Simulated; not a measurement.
## Strain and the band edges of SiO2 (Cristobalite)

Aim: how do the band edges of SiO2 (Cristobalite) move and split under small strains? The cell was relaxed beforehand at this level; its volume lies 2.6 % over that of the starting entry.

Calculated with an electronic-structure code; DFT PBEsol, scalar-relativistic, plane waves, PAW; PAW set soft_1.

The database entry behind the starting cell lists a temperature of 340 K, so it need not match the best structure at ambient conditions.

### Step 1. Starting point

The structure is tetragonal, space group P4_12_12 (No. 92). Conventional cell: a = 5.029 Å, b = 5.029 Å, c = 7.010 Å, α = 90.00°, β = 90.00°, γ = 90.00°. Nearest to Si lie 4 O at 1.62 Å. Nearest to O lie 2 Si at 1.62 Å. Farther neighbours and most contacts between anions are not listed.

### Step 2. Tight relaxation

The runs that follow take small differences, which need a base closer to rest than an ordinary relaxation gives.

Input file input.yaml:

```yaml
crystal:
  lattice:
    - [5.0292935859, 0.0, 0.0]
    - [0.0, 5.0292935859, 0.0]
    - [0.0, 0.0, 7.0097951535]
  atoms:
    - { symbol: Si, position: [0.2979689101, 0.2979689101, 0.0] }
    - { symbol: Si, position: [0.2020310899, 0.7979689101, 0.25] }
    - { symbol: Si, position: [0.7020310899, 0.7020310899, 0.5] }
    - { symbol: Si, position: [0.7979689101, 0.2020310899, 0.75] }
    - { symbol: O, position: [0.2396064421, 0.1017010291, 0.1782430572] }
    - { symbol: O, position: [0.3982989709, 0.7396064421, 0.4282430572] }
    - { symbol: O, position: [0.7603935579, 0.8982989709, 0.6782430572] }
    - { symbol: O, position: [0.6017010291, 0.2603935579, 0.9282430572] }
    - { symbol: O, position: [0.7396064421, 0.3982989709, 0.5717569428] }
    - { symbol: O, position: [0.8982989709, 0.7603935579, 0.3217569428] }
    - { symbol: O, position: [0.2603935579, 0.6017010291, 0.0717569428] }
    - { symbol: O, position: [0.1017010291, 0.2396064421, 0.8217569428] }
kpoints:
  mp_grid: { grid: [4, 4, 4] }
hamiltonian:
  xc: pbesol
  pseudopotentials: { kind: paw, paw: { folder: soft_1 }, xc_functional: pbe }
scf:
  occupations: { method: fixed }
output:
  forces: true
  stress: true
  eigenvalues: true
basis:
  ecutwfc: 600.0
relax:
  adjacent_minimum: "off"
  f_tol: 0.001
  max_steps: 60
  cell: { stress_tol: 0.01 }
```

The run is started by

```console
dft run input.yaml --threads 4 --pin off --max-ram 16384MiB --backend cpu --events-out ev --progress --plain --runs-dir out
```

Numbers of over 12 decimals in the logs are rounded to 6 here.

The log of the run:

```text
Engine: dft, aarch64-unknown-linux-gnu
Pseudopotentials: kind: paw
Pseudopotential: Si, paw, valence charge 4, recommended cutoff 420 eV (normal), soft_1/Si.paw
Pseudopotential: O, paw, valence charge 6, recommended cutoff 420 eV (normal), soft_1/O.paw
Functional definition: PBEsol
  exchange = pbesol_x
  correlation = pbesol_c
Crystal: 12 atoms, lattice volume = 177.304 Å³
[...]
- { symbol: O, position: [0.3982989709, 0.739606, 0.428243] }
    - { symbol: O, position: [0.7603935579, 0.8982989709, 0.6782430572] }
    - { symbol: O, position: [0.6017010291, 0.2603935579, 0.928243] }
    - { symbol: O, position: [0.739606, 0.3982989709, 0.571757] }
    - { symbol: O, position: [0.8982989709, 0.7603935579, 0.3217569428] }
    - { symbol: O, position: [0.2603935579, 0.6017010291, 0.0717569428] }
    - { symbol: O, position: [0.101701, 0.2396064421, 0.8217569428] }
[key lines of the parts left out:]
SCF converged after 5 iterations
Free energy (F): -6986.547430 eV
Fermi energy:    1.050472 eV
P = ⅓ Tr σ = 0.0010 GPa (0.010 kbar)
```

Run time: 13 s. Hardware: 4 threads of Arm Neoverse V1, shared host; peak memory 0.69 GiB.

Little changed from the start: no atom moved by 0.005 Å and no cell edge by 0.1 %.

A gap read on the k-mesh alone can miss the band edges.

Numbers from this step:

| Item | Value |
| --- | --- |
| free energy | -6986.5474 eV |
| pressure | 0.001021 GPa |
| energy per atom | -582.2123 eV |
| volume per atom | 14.78 Å³/atom |
| VBM k | 0, 0, 0 |
| CBM k | 0, 0, 0 |
| gap on the ground-state mesh | 5.574 eV |
| direct gap on the ground-state mesh | 5.574 eV |

### Step 3. Effective masses

The curvature is taken from levels at small steps around each extremum, in 13 directions and at two step lengths.

Changes to input.yaml since step 2:

```diff
@@ -24,13 +24,24 @@
 scf:
-  occupations: { method: fixed }
+  occupations: { method: gaussian, width: 0.01 }
+  n_extra_bands: 18
 output:
-  forces: true
-  stress: true
   eigenvalues: true
+  eigenstates:
+    kpoints:
+      - [0.0, 0.0, 0.0]
+      - [0.006403495, 0.0, 0.0]
+      - [0.0, 0.006403495, 0.0]
+      - [0.0, 0.0, 0.008925148]
+      - [0.004527955, 0.004527955, 0.0]
+      - [0.004527955, -0.004527955, 0.0]
+      - [0.004527955, 0.0, 0.006311033]
+      - [0.004527955, 0.0, -0.006311033]
+      [... 98 more points cut here ...]
 basis:
   ecutwfc: 600.0
-relax:
-  adjacent_minimum: "off"
-  f_tol: 0.001
-  max_steps: 60
-  cell: { stress_tol: 0.01 }
+checkpoint:
+  read: start.run
+  write: ck
+  compress: false
+  write_wavefunctions: false
+  write_every: 100000
```

The log of the run:

```text
Warning: checkpoint.read: basis.xc_grid differs: saved 2, current 1 (points along each axis for each point of the dense box; where the key is left out runs that use forces, runs that use the stress, dielectric runs by a finite field, finite-displacement phonons, runs of phonons.displacement_patterns under a GGA or a meta-GGA, phonons by method: dfpt, dielectric runs by the response, runs on support functions, runs on [...]
[...]
--- Band table (eV; the first three rows and the last of 18) ---
  k-point 0: bands = [... 28 lower, 0.3742, 0.7662, 0.7662, 1.0505, 6.6240, 9.7202, 9.7202, 10.0377, ... 14 higher]
  k-point 1: bands = [... 28 lower, 0.4199, 0.5779, 0.7312, 0.9376, 6.9654, 8.9585, 9.8587, 10.1772, ... 14 higher]
  k-point 2: bands = [... 28 lower, 0.5287, 0.5287, 0.6564, 0.6564, 7.8472, 7.8472, 10.3181, 10.3181, ... 14 higher]
  k-point 17: bands = [... 28 lower, 0.4196, 0.4196, 0.4196, 0.4196, 10.1196, 10.1196, 10.1196, 10.1196, ... 14 higher]
[key lines of the parts left out:]
SCF converged after 3 iterations
Free energy (F): -6986.547712 eV
Fermi energy:    3.837241 eV
```

It took 55 s on 4 threads; peak memory 1.1 GiB; 3.7 min of CPU time.

Numbers from this step:

| Quantity | Value |
| --- | --- |
| free energy | -6986.5477 eV |
| gap | 5.574 eV |
| least direct gap at the extrema | 5.574 eV |

Principal masses from central differences at 0.008 and 0.03 1/Å; none where several bands meet, where no mass tensor could be fitted or where the gap at the point is too small for a parabola. Band extrema:

```
      band  point  k1  k2  k3  valleys in the zone  degeneracy  E - E_VBM (eV)  direct gap there (eV)  m1 (m_e)  m2 (m_e)  m3 (m_e)  DOS mass of one valley (m_e)  conductivity mass (m_e)  non-parabolicity (1/eV)
conduction      Γ   0   0   0                    1           1           5.574                  5.574     0.538     0.539     0.539                         0.539                    0.539                        -
   valence      Γ   0   0   0                    1           1               0                  5.574      1.65       1.9       1.9                          1.82                     1.81                        -
```

The refined gap is 5.574 eV, within a few meV of the value on the ground-state mesh.

### Step 4. Strained cell: uniform, +0.5 %

Uniform scaling of the cell gives the volume potentials and the stiffness against it.

The cell differs from the one that the last finished run ended in (a 5.029 → 5.054 Å, b 5.029 → 5.054 Å, c 7.010 → 7.045 Å).

Input file input.yaml:

```yaml
crystal:
  lattice:
    - [5.0544400538, 0.0, 0.0]
    - [0.0, 5.0544400538, 0.0]
    - [0.0, 0.0, 7.0448441293]
  atoms:
    - { symbol: Si, position: [0.2979689101, 0.2979689101, 0.0] }
    - { symbol: Si, position: [0.2020310899, 0.7979689101, 0.25] }
    - { symbol: Si, position: [0.7020310899, 0.7020310899, 0.5] }
    - { symbol: Si, position: [0.7979689101, 0.2020310899, 0.75] }
    - { symbol: O, position: [0.2396064421, 0.1017010291, 0.1782430572] }
    - { symbol: O, position: [0.3982989709, 0.7396064421, 0.4282430572] }
    - { symbol: O, position: [0.7603935579, 0.8982989709, 0.6782430572] }
    - { symbol: O, position: [0.6017010291, 0.2603935579, 0.9282430572] }
    - { symbol: O, position: [0.7396064421, 0.3982989709, 0.5717569428] }
    - { symbol: O, position: [0.8982989709, 0.7603935579, 0.3217569428] }
    - { symbol: O, position: [0.2603935579, 0.6017010291, 0.0717569428] }
    - { symbol: O, position: [0.1017010291, 0.2396064421, 0.8217569428] }
kpoints:
  mp_grid: { grid: [4, 4, 2] }
hamiltonian:
  xc: pbesol
  pseudopotentials: { kind: paw, paw: { folder: soft_1 }, xc_functional: pbe }
scf:
  occupations: { method: gaussian, width: 0.01 }
  n_extra_bands: 11
output:
  forces: true
  stress: true
  eigenvalues: true
  eigenstates: { kpoints: [[0.0, 0.0, 0.0], [0.0, 0.0, 0.0]] }
  write_potential: true
  volumetric_format: npy
basis:
  ecutwfc: 600.0
relax:
  adjacent_minimum: "off"
  f_tol: 0.002
  max_steps: 30
```

The log of the run:

```text
[...]
- { symbol: O, position: [0.240613, 0.096354, 0.175722] }
    - { symbol: O, position: [0.403646, 0.740613, 0.425722] }
    - { symbol: O, position: [0.759387, 0.903646, 0.675722] }
    - { symbol: O, position: [0.596354, 0.259387, 0.925722] }
    - { symbol: O, position: [0.740613, 0.403646, 0.574278] }
    - { symbol: O, position: [0.903646, 0.759387, 0.324278] }
    - { symbol: O, position: [0.259387, 0.596354, 0.074278] }
    - { symbol: O, position: [0.096354, 0.240613, 0.824278] }
[key lines of the parts left out:]
SCF converged after 4 iterations
Free energy (F): -6986.545826 eV
Fermi energy:    3.717548 eV
P = ⅓ Tr σ = -0.1964 GPa (-1.964 kbar)
```

The job ended after 23 s (4 threads; peak memory 0.64 GiB; 89 s of CPU time).

The steps of the relaxation:

```
step  energy less that of the first step (eV)  largest force component (eV/Å)
   1                                   0.0000                          0.1149
   2                                  -0.0079                          0.1050
   3                                  -0.0146                          0.1772
   4                                  -0.0186                          0.0023
   5                                  -0.0186                          0.0017
   6                                  -0.0186                          0.0011
```

The run keeps the 8 symmetry operations that it works with, so distortions that break them were not tested.

The atoms that moved most (Å):

```
atom      dx      dy      dz  length
 O12  -0.027   0.005   0.018   0.033
  O9   0.005   0.027   0.018   0.033
  O8  -0.027  -0.005  -0.018   0.033
  O6   0.027   0.005  -0.018   0.033
 O11  -0.005  -0.027   0.018   0.033
  O5   0.005  -0.027  -0.018   0.033
  O7  -0.005   0.027  -0.018   0.033
 O10   0.027  -0.005   0.018   0.033
```

Final coordinates:

```cif
data_structure
_symmetry_space_group_name_H-M 'P 1'
_symmetry_Int_Tables_number 1
_cell_length_a 5.0544
_cell_length_b 5.0544
_cell_length_c 7.0448
_cell_angle_alpha 90.000
_cell_angle_beta 90.000
_cell_angle_gamma 90.000
_cell_volume 179.98
loop_
_atom_site_label
_atom_site_type_symbol
_atom_site_fract_x
_atom_site_fract_y
_atom_site_fract_z
_atom_site_occupancy
Si1 Si 0.29534 0.29534 0.00000 1
Si2 Si 0.20466 0.79534 0.25000 1
Si3 Si 0.70466 0.70466 0.50000 1
Si4 Si 0.79534 0.20466 0.75000 1
O5 O 0.24061 0.09635 0.17572 1
O6 O 0.40365 0.74061 0.42572 1
O7 O 0.75939 0.90365 0.67572 1
O8 O 0.59635 0.25939 0.92572 1
O9 O 0.74061 0.40365 0.57428 1
O10 O 0.90365 0.75939 0.32428 1
O11 O 0.25939 0.59635 0.07428 1
O12 O 0.09635 0.24061 0.82428 1
```

From the run's Fermi level; bands 1 to 32 are filled. Levels at the listed points:

```
k1  k2  k3  band 30 (eV)  band 31 (eV)  band 32 (eV)  band 33 (eV)  band 34 (eV)  band 35 (eV)
 0   0   0        -3.042        -3.042        -2.779         2.779         5.875         5.875
 0   0   0        -3.042        -3.042        -2.779         2.779         5.875         5.875
```

The pressure is -0.20 GPa.

First to last step the energy falls by 0.019 eV; the largest move, 0.033 Å, is that of O12 and 7 other atoms alike.

### Step 5. Strained cell: uniform, -0.5 %

The same strain reversed: the difference of the two runs gives the linear term.

The cell differs from the one that the last finished run ended in (a 5.054 → 5.004 Å, b 5.054 → 5.004 Å, c 7.045 → 6.975 Å).

Changes to input.yaml since step 4:

```diff
@@ -2,5 +2,5 @@
   lattice:
-    - [5.0544400538, 0.0, 0.0]
-    - [0.0, 5.0544400538, 0.0]
-    - [0.0, 0.0, 7.0448441293]
+    - [5.004147118, 0.0, 0.0]
+    - [0.0, 5.004147118, 0.0]
+    - [0.0, 0.0, 6.9747461777]
   atoms:
```

The log of the run:

```text
[...]
Crystal: 12 atoms, lattice volume = 174.658 Å³
Basis set: ecut = 600 eV, 5795 PW (Γ), exchange–correlation on 80×80×120 points (8 copies of the dense FFT grid, shifted against one another)
Bands: 43, of which v1, the nominal top of the filled ones, is band 32 counted from 1 (31 counted from 0)
Symmetry: 8 space group operations
[...]
- { symbol: O, position: [0.238629, 0.106863, 0.180660] }
    - { symbol: O, position: [0.393137, 0.738629, 0.430660] }
    - { symbol: O, position: [0.761371, 0.893137, 0.680660] }
    - { symbol: O, position: [0.606863, 0.261371, 0.930660] }
    - { symbol: O, position: [0.738629, 0.393137, 0.569340] }
    - { symbol: O, position: [0.893137, 0.761371, 0.319340] }
    - { symbol: O, position: [0.261371, 0.606863, 0.069340] }
    - { symbol: O, position: [0.106863, 0.238629, 0.819340] }
[key lines of the parts left out:]
SCF converged after 6 iterations
Free energy (F): -6986.545621 eV
Fermi energy:    3.960382 eV
P = ⅓ Tr σ = 0.2128 GPa (2.128 kbar)
```

Run time: 24 s. Hardware: 4 threads; peak memory 0.61 GiB.

Relaxation path:

```
step  energy less that of the first step (eV)  largest force component (eV/Å)
   1                                   0.0000                          0.1206
   2                                  -0.0081                          0.1093
   3                                  -0.0146                          0.1906
   4                                  -0.0190                          0.0077
   5                                  -0.0190                          0.0081
   6                                  -0.0187                          0.0254
   7                                  -0.0190                          0.0001
```

Relaxation step 6 was tried and not accepted.

The run keeps the 8 symmetry operations that it works with, so distortions that break them were not tested.

The atoms that moved most (Å):

```
atom      dx      dy      dz  length
 O10  -0.026   0.005  -0.017   0.031
  O7   0.005  -0.026   0.017   0.031
  O9  -0.005  -0.026  -0.017   0.031
 O11   0.005   0.026  -0.017   0.031
  O6  -0.026  -0.005   0.017   0.031
  O8   0.026   0.005   0.017   0.031
  O5  -0.005   0.026   0.017   0.031
 O12   0.026  -0.005  -0.017   0.031
```

Final coordinates:

```cif
data_structure
_symmetry_space_group_name_H-M 'P 1'
_symmetry_Int_Tables_number 1
_cell_length_a 5.0041
_cell_length_b 5.0041
_cell_length_c 6.9747
_cell_angle_alpha 90.000
_cell_angle_beta 90.000
_cell_angle_gamma 90.000
_cell_volume 174.66
loop_
_atom_site_label
_atom_site_type_symbol
_atom_site_fract_x
_atom_site_fract_y
_atom_site_fract_z
_atom_site_occupancy
Si1 Si 0.30050 0.30050 0.00000 1
Si2 Si 0.19950 0.80050 0.25000 1
Si3 Si 0.69950 0.69950 0.50000 1
Si4 Si 0.80050 0.19950 0.75000 1
O5 O 0.23863 0.10686 0.18066 1
O6 O 0.39314 0.73863 0.43066 1
O7 O 0.76137 0.89314 0.68066 1
O8 O 0.60686 0.26137 0.93066 1
O9 O 0.73863 0.39314 0.56934 1
O10 O 0.89314 0.76137 0.31934 1
O11 O 0.26137 0.60686 0.06934 1
O12 O 0.10686 0.23863 0.81934 1
```

From the run's Fermi level; bands 1 to 32 are filled. Levels at the listed points:

```
k1  k2  k3  band 30 (eV)  band 31 (eV)  band 32 (eV)  band 33 (eV)  band 34 (eV)  band 35 (eV)
 0   0   0          -3.1          -3.1        -2.795         2.795          5.89          5.89
 0   0   0          -3.1          -3.1        -2.795         2.795          5.89          5.89
```

The pressure is 0.21 GPa.

From the first step to the last the energy fell by 0.019 eV, and the largest move was 0.031 Å (O10 and 7 other atoms alike).

### Step 6. Strained cell: along x, +0.5 %

A stretch along x gives the potentials and stresses for that axis.

The cell differs from the one that the last finished run ended in (a 5.004 → 5.054 Å, b 5.004 → 5.029 Å, c 6.975 → 7.010 Å).

Changes to input.yaml since step 5:

```diff
@@ -2,5 +2,5 @@
   lattice:
-    - [5.004147118, 0.0, 0.0]
-    - [0.0, 5.004147118, 0.0]
-    - [0.0, 0.0, 6.9747461777]
+    - [5.0544400538, 0.0, 0.0]
+    - [0.0, 5.0292935859, 0.0]
+    - [0.0, 0.0, 7.0097951535]
   atoms:
```

The log of the run:

```text
[...]
Crystal: 12 atoms, lattice volume = 178.191 Å³
Basis set: ecut = 600 eV, 5925 PW (Γ), exchange–correlation on 90×90×120 points (8 copies of the dense FFT grid, shifted against one another)
Bands: 43, of which v1, the nominal top of the filled ones, is band 32 counted from 1 (31 counted from 0)
Symmetry: 4 space group operations
[...]
- { symbol: O, position: [0.239788, 0.102126, 0.178523] }
    - { symbol: O, position: [0.402604, 0.740112, 0.426506] }
    - { symbol: O, position: [0.760212, 0.897874, 0.678523] }
    - { symbol: O, position: [0.597396, 0.259888, 0.926506] }
    - { symbol: O, position: [0.739788, 0.397874, 0.571477] }
    - { symbol: O, position: [0.902604, 0.759888, 0.323494] }
    - { symbol: O, position: [0.260212, 0.602126, 0.071477] }
    - { symbol: O, position: [0.097396, 0.240112, 0.823494] }
[key lines of the parts left out:]
SCF converged after 6 iterations
Free energy (F): -6986.546670 eV
Fermi energy:    3.798494 eV
P = ⅓ Tr σ = -0.0713 GPa (-0.713 kbar)
```

Wall time 32 s (4 threads); peak memory 0.69 GiB; 2.1 min of CPU time.

The steps of the relaxation:

```
step  energy less that of the first step (eV)  largest force component (eV/Å)
   1                                   0.0000                          0.1385
   2                                  -0.0019                          0.0891
   3                                  -0.0036                          0.0373
   4                                  -0.0042                          0.0076
   5                                  -0.0042                          0.0004
```

Forces are held to the 4 operations that the run works with; a distortion that breaks them can't arise in this run.

The atoms that moved most (Å):

```
atom      dx      dy      dz  length
 O12  -0.022   0.003   0.012   0.025
  O8  -0.022  -0.003  -0.012   0.025
  O6   0.022   0.003  -0.012   0.025
 O10   0.022  -0.003   0.012   0.025
 Si3   0.010  -0.001  -0.001   0.010
 Si4  -0.010  -0.001   0.001   0.010
 Si2   0.010   0.001   0.001   0.010
 Si1  -0.010   0.001  -0.001   0.010
```

The relaxed structure:

```xyz
12
Lattice="5.0544 0.0000 0.0000 0.0000 5.0293 0.0000 0.0000 0.0000 7.0098" Properties=species:S:1:pos:R:3 pbc="T T T"
Si    1.4961    1.4994   -0.0013
Si    1.0311    4.0141    1.7537
Si    3.5583    3.5299    3.5036
Si    4.0234    1.0152    5.2586
O     1.2120    0.5136    1.2514
O     2.0349    3.7222    2.9897
O     3.8424    4.5157    4.7563
O     3.0195    1.3071    6.4946
O     3.7392    2.0010    4.0059
O     4.5622    3.8217    2.2676
O     1.3152    3.0283    0.5010
O     0.4923    1.2076    5.7725
```

From the run's Fermi level; bands 1 to 32 are filled. Levels at the listed points:

```
k1  k2  k3  band 30 (eV)  band 31 (eV)  band 32 (eV)  band 33 (eV)  band 34 (eV)  band 35 (eV)
 0   0   0        -3.075        -3.051        -2.782         2.782         5.866         5.898
 0   0   0        -3.075        -3.051        -2.782         2.782         5.866         5.898
```

The relaxation ends 0.4 meV an atom lower, with a largest force component of 3.9e-4 eV/Å.

[end of part 1 of 2]

[Launcher and loader lines and one remark on files are left out of these logs.]

[Logs are printed without paths, hosts, clocks, repeated set-up lines and the standing remarks that a program may print on its own settings, such as how far it seeks lower states.]

[Hosts, paths, dates, database ids (printed as entryN), source tags and the programs' standing remarks are cut or masked in the printed files.]
